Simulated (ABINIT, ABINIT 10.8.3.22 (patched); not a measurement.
# A GW run on BAs (F-43m) in ABINIT, with inputs changed

A base run on BAs (F-43m), then changed inputs.

Main program and level: ABINIT 10.8.3.22 (patched build); LDA and many-body steps on it, plane waves.

## 1. Starting point

The structure is cubic, space group F-43m (No. 216). Conventional cell: a = 4.777 Å, b = 4.777 Å, c = 4.777 Å, α = 90.00°, β = 90.00°, γ = 90.00°. Nearest to B lie 4 As at 2.07 Å. Nearest to As lie 4 B at 2.07 Å. Farther neighbours are not listed.

The cell and positions come from the Crystallography Open Database and are kept as given unless a step says otherwise.

## 2. Screening, 4×4×4 mesh, 25 bands, screening to 108.8 eV

This step: ABINIT 10.8.3.22 (patched build); RPA screening on LDA, plane waves, norm-conserving pseudopotentials.

The RPA dielectric matrix is built and inverted for each q.

File run.abi:

```
acell 3*1.0 Angstrom
rprim 
  -0.000000000000 2.388500000000 2.388500000000
  2.388500000000 -0.000000000000 2.388500000000
  2.388500000000 2.388500000000 -0.000000000000
ntypat 2
znucl 5 33
natom 2
typat 1 2
xred 
  0.000000000000 0.000000000000 0.000000000000
  0.250000000000 0.250000000000 0.250000000000
pp_dirpath "pseudos"
pseudos "B.upf, As.upf"
ecut 34
ngkpt 4 4 4
nshiftk 1
shiftk 0 0 0
kptopt 1
chksymbreak 0
istwfk *1
occopt 1
irdwfk 1
optdriver 3
nband 25
ecuteps 4
inclvkb 2
awtr 1
symchi 1
indata_prefix "in"
outdata_prefix "out"
tmpdata_prefix "tmp"
```

Run with:

```bash
abinit run.abi > log
```

Log:

```text
.Version 10.8.3.22 of ABINIT. v10.8.2 released Aug 2026.

 Symmetries : space group F-4 3 m (#216); Bravais cF (face-center cubic)
[... echo of the input left out ...]
== DATASET  1 ==================================================================
-   mpi_nproc: 1, omp_nthreads: -1 (-1 if OMP is not activated)

--- !DatasetInfo
iteration_state: {dtset: 1, }
dimensions: {natom: 2, nkpt: 8, mband: 25, nsppol: 1, nspinor: 1, nspden: 1, mpw: 1807, }
cutoff_energies: {ecut:  34.0, pawecutdg:  -1.0, }
electrons: {nelect:   1.80000000E+01, charge:   0.00000000E+00, occopt:   1.00000000E+00, tsmear:   1.00000000E-02, }

 SCREENING: Calculation of the susceptibility and dielectric matrices

 Based on a program developped by R.W. Godby, V. Olevano, G. Onida, and L. Reining.
 Incorporated in ABINIT by V. Olevano, G.-M. Rignanese, and M. Torrent.
.Using double precision arithmetic ; gwpc =  8

[... cell and pseudopotentials left out ...]
--------------------------------------------------------------------------------

 ==== K-mesh for the wavefunctions ====
 Number of points in the irreducible wedge :     8
[... list of points left out ...]
 Together with 24 symmetry operations and time-reversal symmetry
 yields    64 points in the full Brillouin Zone.

 ==== Q-mesh for the screening function ====
 Number of points in the irreducible wedge :     8
[... list of points left out ...]
 Together with 24 symmetry operations and time-reversal symmetry
 yields    64 points in the full Brillouin Zone.

 setmesh: FFT mesh size selected  =    24x   24x   24
          total number of points  =        13824

 vcoul_init : cutoff-mode = AUXILIARY_FUNCTION
 q-points for optical limit:   1
     1)      0.000010    0.000020    0.000030

- screening: taking advantage of time-reversal symmetry
- Maximum band index for partially occupied states nbvw = 9
- Remaining bands to be divided among processors   nbcw = 16
- Number of bands treated by each node ~16

 Number of electrons calculated from density =   18.0000; Expected =   18.0000
 average of density, n =  0.097875
 r_s =    1.3461
 omega_plasma =   30.1780 [eV]

 calculating chi0 at frequencies [eV] :
  1    0.000000E+00    0.000000E+00
  2    0.000000E+00    3.017802E+01

--------------------------------------------------------------------------------
  q-point number  1        q = ( 0.000000, 0.000000, 0.000000) [r.l.u.]
--------------------------------------------------------------------------------
[... chi0 elements left out ...]
 For q-point:  0.000010 0.000020 0.000030
  dielectric constant =  14.0652
  dielectric constant without local fields =  15.4443

  Average fulfillment of the sum rule on Im[epsilon] for q-point    1 :     25.57  [%]
[... wings left out ...]
  q-point number  2        q = ( 0.250000, 0.000000, 0.000000) [r.l.u.]
--------------------------------------------------------------------------------
[... chi0 elements left out ...]
  Average fulfillment of the sum rule on Im[epsilon] for q-point    2 :     44.42  [%]

 [... 6 further q-points ...]
```

Elapsed: 6.5 s, on 1 MPI rank of Arm Neoverse V1, shared host; peak memory 0.11 GiB.

Numbers from this step:

| Item | Value |
| --- | --- |
| ε∞ with local fields, on this mesh, along the program's q direction | 14.07 |
| the same without local fields | 15.44 |
| plasma frequency | 30.18 eV |
| plane waves in the screening matrix | 65 |

Local fields lower ε∞ by 9 %. On a Γ-centred mesh this coarse the value itself is usually too large, while a short band sum pulls it down.

## 3. Base

The self-energy is evaluated for the states that the input lists, and the levels follow from it, in one-shot runs by the linearised quasiparticle equation.

This step: G0W0 on LDA, plane waves, norm-conserving pseudopotentials.

Changes to run.abi since step 2:

```diff
@@ -23,8 +23,17 @@
 irdwfk 1
-optdriver 3
+optdriver 4
 nband 25
+gwcalctyp 0
+ecutsigx 34
+symsigma 1
+nkptgw 2
+kptgw 
+  0.0000000000 0.0000000000 0.0000000000
+  0.5000000000 0.5000000000 0.0000000000
+bdgw 
+  7 12
+  8 11
 ecuteps 4
-inclvkb 2
-awtr 1
-symchi 1
+irdscr 1
+ppmodel 1
 indata_prefix "in"
```

Run with:

```bash
abinit run.abi > log
```

Log:

```text
.Version 10.8.3.22 of ABINIT. v10.8.2 released Aug 2026.

 Symmetries : space group F-4 3 m (#216); Bravais cF (face-center cubic)
[... echo of the input left out ...]
== DATASET  1 ==================================================================
-   mpi_nproc: 1, omp_nthreads: -1 (-1 if OMP is not activated)

--- !DatasetInfo
iteration_state: {dtset: 1, }
dimensions: {natom: 2, nkpt: 8, mband: 25, nsppol: 1, nspinor: 1, nspden: 1, mpw: 1807, }
cutoff_energies: {ecut:  34.0, pawecutdg:  -1.0, }
electrons: {nelect:   1.80000000E+01, charge:   0.00000000E+00, occopt:   1.00000000E+00, tsmear:   1.00000000E-02, }

 SIGMA: Calculation of the GW corrections

 Based on a program developped by R.W. Godby, V. Olevano, G. Onida, and L. Reining.
 Incorporated in ABINIT by V. Olevano, G.-M. Rignanese, and M. Torrent.
.Using double precision arithmetic ; gwpc =  8

[... cell and pseudopotentials left out ...]
--------------------------------------------------------------------------------

 ==== K-mesh for the wavefunctions ====
 Number of points in the irreducible wedge :     8
[... list of points left out ...]
 Together with 24 symmetry operations and time-reversal symmetry
 yields    64 points in the full Brillouin Zone.

 ==== Q-mesh for screening function ====
 Number of points in the irreducible wedge :     8
[... list of points left out ...]
 Together with 24 symmetry operations and time-reversal symmetry
 yields    64 points in the full Brillouin Zone.

 vcoul_init : cutoff-mode = AUXILIARY_FUNCTION
 q-points for optical limit:   1
     1)      0.000010    0.000020    0.000030
 setmesh: FFT mesh size selected  =    36x   36x   36
          total number of points  =        46656

 Number of electrons calculated from density =   18.0000; Expected =   18.0000
 average of density, n =  0.097875
 r_s =    1.3461
 omega_plasma =   30.1780 [eV]

 === KS Band Gaps ===
  >>>> For spin  1
   Minimum direct gap =   3.2646 [eV], located at k-point      :   0.0000  0.0000  0.0000
   Fundamental gap    =   1.3515 [eV], Top of valence bands at :   0.0000  0.0000  0.0000
                                       Bottom of conduction at :   0.5000  0.5000  0.0000
 SIGMA fundamental parameters:
 PLASMON POLE MODEL  1
 number of plane-waves for SigmaX                 1807
 number of plane-waves for SigmaC and W             65
 number of plane-waves for wavefunctions          1807
 number of bands                                    25
 number of independent spin polarizations            1
 number of spinorial components                      1
 number of k-points in IBZ                           8
 number of q-points in IBZ                           8
 number of symmetry operations                      24
 number of k-points in BZ                           64
 number of q-points in BZ                           64
 number of frequencies for dSigma/dE                 9
 frequency step for dSigma/dE [eV]                0.25
 number of omega for Sigma on real axis              0
 max omega for Sigma on real axis  [eV]           0.00
 zcut for avoiding poles [eV]                     0.10

 EPSILON^-1 parameters (SCR file):
 dimension of the eps^-1 matrix on file             65
 dimension of the eps^-1 matrix used                65
 number of plane-waves for wavefunctions          1807
 number of bands                                    25
 number of q-points in IBZ                           8
 number of frequencies                               2
 number of real frequencies                          1
 number of imag frequencies                          1

 matrix elements of self-energy operator (all in [eV])

 Perturbative Calculation

--- !SelfEnergy_ee
iteration_state: {dtset: 1, }
kpoint     : [   0.000,    0.000,    0.000, ]
spin       : 1
KS_gap     :    3.265
QP_gap     :    4.132
Delta_QP_KS:    0.868
data: !SigmaeeData |
     Band     E0 <VxcDFT>   SigX SigC(E0)      Z dSigC/dE  Sig(E)    E-E0       E
        7   6.440 -13.886 -15.788   1.963   0.809  -0.237 -13.837   0.049   6.489
        8   6.440 -13.886 -15.788   1.963   0.809  -0.237 -13.837   0.049   6.489
        9   6.440 -13.886 -15.788   1.963   0.809  -0.237 -13.837   0.049   6.489
       10   9.705 -12.825  -8.273  -3.424   0.812  -0.232 -11.909   0.916  10.621
       11   9.705 -12.825  -8.273  -3.424   0.812  -0.232 -11.909   0.916  10.621
       12   9.705 -12.825  -8.273  -3.424   0.812  -0.232 -11.909   0.916  10.621

--- !SelfEnergy_ee
iteration_state: {dtset: 1, }
kpoint     : [   0.500,    0.500,    0.000, ]
spin       : 1
KS_gap     :    5.421
QP_gap     :    6.680
Delta_QP_KS:    1.259
data: !SigmaeeData |
     Band     E0 <VxcDFT>   SigX SigC(E0)      Z dSigC/dE  Sig(E)    E-E0       E
        8   2.371 -12.908 -16.448   3.133   0.789  -0.267 -13.230  -0.321   2.050
        9   2.371 -12.908 -16.448   3.133   0.789  -0.267 -13.230  -0.321   2.050
       10   7.792 -11.361  -6.620  -3.600   0.822  -0.217 -10.423   0.938   8.730
       11   7.889 -11.104  -6.492  -3.574   0.818  -0.222 -10.255   0.849   8.738

== END DATASET(S) ==============================================================
================================================================================

 -outvars: echo values of variables after computation  --------
           etotal      0.0000000000E+00
            nband          25
             nkpt           8
          spgroup         216
 [... the other variables as echoed above ...]

 Calculation completed.
```

Elapsed: 3.2 s, on 1 MPI rank; peak memory 0.13 GiB.

Numbers from this step:

```
G0W0 gap on the points computed              : 2.241 eV
starting gap on the mesh                     : 1.352 eV
k of the valence top                         : 0, 0, 0
k of the conduction bottom                   : 0.5, 0.5, 0
Z at the valence top                         : 0.809
Z at the conduction bottom                   : 0.822
least direct G0W0 gap on the computed points : 4.132 eV
```

The gap on the mesh goes from 1.35 eV to 2.24 eV, a correction of +0.89 eV.

## 4. Smaller part of the screening matrix

Changes to run.abi since step 3:

```diff
@@ -35,3 +35,3 @@
   8 11
-ecuteps 4
+ecuteps 1
 irdscr 1
```

Run with:

```bash
abinit run.abi > log
```

Log:

```text
.Version 10.8.3.22 of ABINIT. v10.8.2 released Aug 2026.

 Symmetries : space group F-4 3 m (#216); Bravais cF (face-center cubic)
[... echo of the input left out ...]
== DATASET  1 ==================================================================
-   mpi_nproc: 1, omp_nthreads: -1 (-1 if OMP is not activated)

--- !DatasetInfo
iteration_state: {dtset: 1, }
dimensions: {natom: 2, nkpt: 8, mband: 25, nsppol: 1, nspinor: 1, nspden: 1, mpw: 1807, }
cutoff_energies: {ecut:  34.0, pawecutdg:  -1.0, }
electrons: {nelect:   1.80000000E+01, charge:   0.00000000E+00, occopt:   1.00000000E+00, tsmear:   1.00000000E-02, }

 SIGMA: Calculation of the GW corrections

 Based on a program developped by R.W. Godby, V. Olevano, G. Onida, and L. Reining.
 Incorporated in ABINIT by V. Olevano, G.-M. Rignanese, and M. Torrent.
.Using double precision arithmetic ; gwpc =  8

[... cell and pseudopotentials left out ...]
--------------------------------------------------------------------------------

 ==== K-mesh for the wavefunctions ====
 Number of points in the irreducible wedge :     8
[... list of points left out ...]
 Together with 24 symmetry operations and time-reversal symmetry
 yields    64 points in the full Brillouin Zone.

 ==== Q-mesh for screening function ====
 Number of points in the irreducible wedge :     8
[... list of points left out ...]
 Together with 24 symmetry operations and time-reversal symmetry
 yields    64 points in the full Brillouin Zone.

 vcoul_init : cutoff-mode = AUXILIARY_FUNCTION
 q-points for optical limit:   1
     1)      0.000010    0.000020    0.000030
 setmesh: FFT mesh size selected  =    36x   36x   36
          total number of points  =        46656

 Number of electrons calculated from density =   18.0000; Expected =   18.0000
[...]
number of omega for Sigma on real axis              0
 max omega for Sigma on real axis  [eV]           0.00
 zcut for avoiding poles [eV]                     0.10

 EPSILON^-1 parameters (SCR file):
 dimension of the eps^-1 matrix on file             65
 dimension of the eps^-1 matrix used                15
 number of plane-waves for wavefunctions          1807
 number of bands                                    25
 number of q-points in IBZ                           8
 number of frequencies                               2
 number of real frequencies                          1
 number of imag frequencies                          1

 matrix elements of self-energy operator (all in [eV])

 Perturbative Calculation

--- !SelfEnergy_ee
iteration_state: {dtset: 1, }
kpoint     : [   0.000,    0.000,    0.000, ]
spin       : 1
KS_gap     :    3.265
QP_gap     :    4.006
Delta_QP_KS:    0.742
data: !SigmaeeData |
     Band     E0 <VxcDFT>   SigX SigC(E0)      Z dSigC/dE  Sig(E)    E-E0       E
        7   6.440 -13.886 -15.788   2.140   0.818  -0.223 -13.692   0.194   6.634
        8   6.440 -13.886 -15.788   2.140   0.818  -0.223 -13.692   0.194   6.634
        9   6.440 -13.886 -15.788   2.140   0.818  -0.223 -13.692   0.194   6.634
[...]
--- !SelfEnergy_ee
iteration_state: {dtset: 1, }
kpoint     : [   0.500,    0.500,    0.000, ]
spin       : 1
KS_gap     :    5.421
QP_gap     :    6.576
Delta_QP_KS:    1.156
data: !SigmaeeData |
     Band     E0 <VxcDFT>   SigX SigC(E0)      Z dSigC/dE  Sig(E)    E-E0       E
[...]
10   7.792 -11.361  -6.620  -3.630   0.827  -0.210 -10.442   0.918   8.710
       11   7.889 -11.104  -6.492  -3.566   0.824  -0.214 -10.242   0.862   8.751

== END DATASET(S) ==============================================================
================================================================================

 -outvars: echo values of variables after computation  --------
           etotal      0.0000000000E+00
            nband          25
             nkpt           8
          spgroup         216
 [... the other variables as echoed above ...]

 Calculation completed.
```

Elapsed: 2.6 s, on 1 MPI rank; peak memory 0.13 GiB.

This step gave:

| Property | Result |
| --- | --- |
| G0W0 gap on the points computed | 2.076 eV |
| starting gap on the mesh | 1.352 eV |
| k of the valence top | 0, 0, 0 |
| k of the conduction bottom | 0.5, 0.5, 0 |
| Z at the valence top | 0.818 |
| Z at the conduction bottom | 0.827 |
| least direct G0W0 gap on the computed points | 4.007 eV |

## 5. Fewer bands in the self-energy

Changes to run.abi since step 4:

```diff
@@ -24,3 +24,3 @@
 optdriver 4
-nband 25
+nband 23
 gwcalctyp 0
@@ -35,3 +35,3 @@
   8 11
-ecuteps 1
+ecuteps 4
 irdscr 1
```

Run with:

```bash
abinit run.abi > log
```

Log:

```text
.Version 10.8.3.22 of ABINIT. v10.8.2 released Aug 2026.

 Symmetries : space group F-4 3 m (#216); Bravais cF (face-center cubic)
[... echo of the input left out ...]
== DATASET  1 ==================================================================
-   mpi_nproc: 1, omp_nthreads: -1 (-1 if OMP is not activated)

--- !DatasetInfo
iteration_state: {dtset: 1, }
dimensions: {natom: 2, nkpt: 8, mband: 23, nsppol: 1, nspinor: 1, nspden: 1, mpw: 1807, }
cutoff_energies: {ecut:  34.0, pawecutdg:  -1.0, }
electrons: {nelect:   1.80000000E+01, charge:   0.00000000E+00, occopt:   1.00000000E+00, tsmear:   1.00000000E-02, }

 SIGMA: Calculation of the GW corrections

 Based on a program developped by R.W. Godby, V. Olevano, G. Onida, and L. Reining.
 Incorporated in ABINIT by V. Olevano, G.-M. Rignanese, and M. Torrent.
.Using double precision arithmetic ; gwpc =  8

[... cell and pseudopotentials left out ...]
--------------------------------------------------------------------------------

 ==== K-mesh for the wavefunctions ====
 Number of points in the irreducible wedge :     8
[... list of points left out ...]
 Together with 24 symmetry operations and time-reversal symmetry
 yields    64 points in the full Brillouin Zone.

 ==== Q-mesh for screening function ====
 Number of points in the irreducible wedge :     8
[... list of points left out ...]
 Together with 24 symmetry operations and time-reversal symmetry
 yields    64 points in the full Brillouin Zone.

 vcoul_init : cutoff-mode = AUXILIARY_FUNCTION
 q-points for optical limit:   1
     1)      0.000010    0.000020    0.000030
 setmesh: FFT mesh size selected  =    36x   36x   36
          total number of points  =        46656

 Number of electrons calculated from density =   18.0000; Expected =   18.0000
[...]
number of omega for Sigma on real axis              0
 max omega for Sigma on real axis  [eV]           0.00
 zcut for avoiding poles [eV]                     0.10

 EPSILON^-1 parameters (SCR file):
 dimension of the eps^-1 matrix on file             65
 dimension of the eps^-1 matrix used                65
 number of plane-waves for wavefunctions          1807
 number of bands                                    25
 number of q-points in IBZ                           8
 number of frequencies                               2
 number of real frequencies                          1
 number of imag frequencies                          1

 matrix elements of self-energy operator (all in [eV])

 Perturbative Calculation

--- !SelfEnergy_ee
iteration_state: {dtset: 1, }
kpoint     : [   0.000,    0.000,    0.000, ]
spin       : 1
KS_gap     :    3.265
QP_gap     :    4.128
Delta_QP_KS:    0.863
data: !SigmaeeData |
     Band     E0 <VxcDFT>   SigX SigC(E0)      Z dSigC/dE  Sig(E)    E-E0       E
        7   6.440 -13.886 -15.788   2.052   0.810  -0.235 -13.765   0.121   6.561
        8   6.440 -13.886 -15.788   2.052   0.810  -0.235 -13.765   0.121   6.561
        9   6.440 -13.886 -15.788   2.052   0.810  -0.235 -13.765   0.121   6.561
[...]
--- !SelfEnergy_ee
iteration_state: {dtset: 1, }
kpoint     : [   0.500,    0.500,    0.000, ]
spin       : 1
KS_gap     :    5.421
QP_gap     :    6.695
Delta_QP_KS:    1.274
data: !SigmaeeData |
     Band     E0 <VxcDFT>   SigX SigC(E0)      Z dSigC/dE  Sig(E)    E-E0       E
[...]
10   7.792 -11.361  -6.620  -3.526   0.823  -0.215 -10.361   1.000   8.791
       11   7.889 -11.104  -6.492  -3.510   0.819  -0.221 -10.202   0.902   8.791

== END DATASET(S) ==============================================================
================================================================================

 -outvars: echo values of variables after computation  --------
           etotal      0.0000000000E+00
            nband          23
             nkpt           8
          spgroup         216
 [... the other variables as echoed above ...]

 Calculation completed.
```

It took 3.1 s on 1 MPI rank; peak memory 0.13 GiB.

Numbers from this step:

```yaml
g0w0_gap_on_the_points_computed: 2.230 eV
starting_gap_on_the_mesh: 1.352 eV
k_of_the_valence_top: 0, 0, 0
k_of_the_conduction_bottom: 0.5, 0.5, 0
z_at_the_valence_top: 0.81
z_at_the_conduction_bottom: 0.823
least_direct_g0w0_gap_on_the_computed_points: 4.128 eV
```

[end of part 1 of 2]

[Paths, hosts, dates, memory and timing lines, banners, echoed tables and standing remarks are left out of the program output.]

[Logs are printed without paths, hosts, clocks, repeated set-up lines and the standing remarks that a program may print on its own settings, such as how far it seeks lower states.]

[Runs of the session that timed out or met a known fault of the program may be left out.]

[Hosts, paths, dates, database ids (printed as entryN), source tags and the programs' standing remarks are cut or masked in the printed files.]

[G0W0 gaps are taken among the corrected bands and points alone; a level outside them can change the order at an edge.]

[Where the unnamed code stands beside ABINIT at settings called matched, ABINIT's density can come from a denser mesh and the files from another edition; pairs whose starting gaps differed by over 0.03 eV were left out, so agreement reads better than it is.]
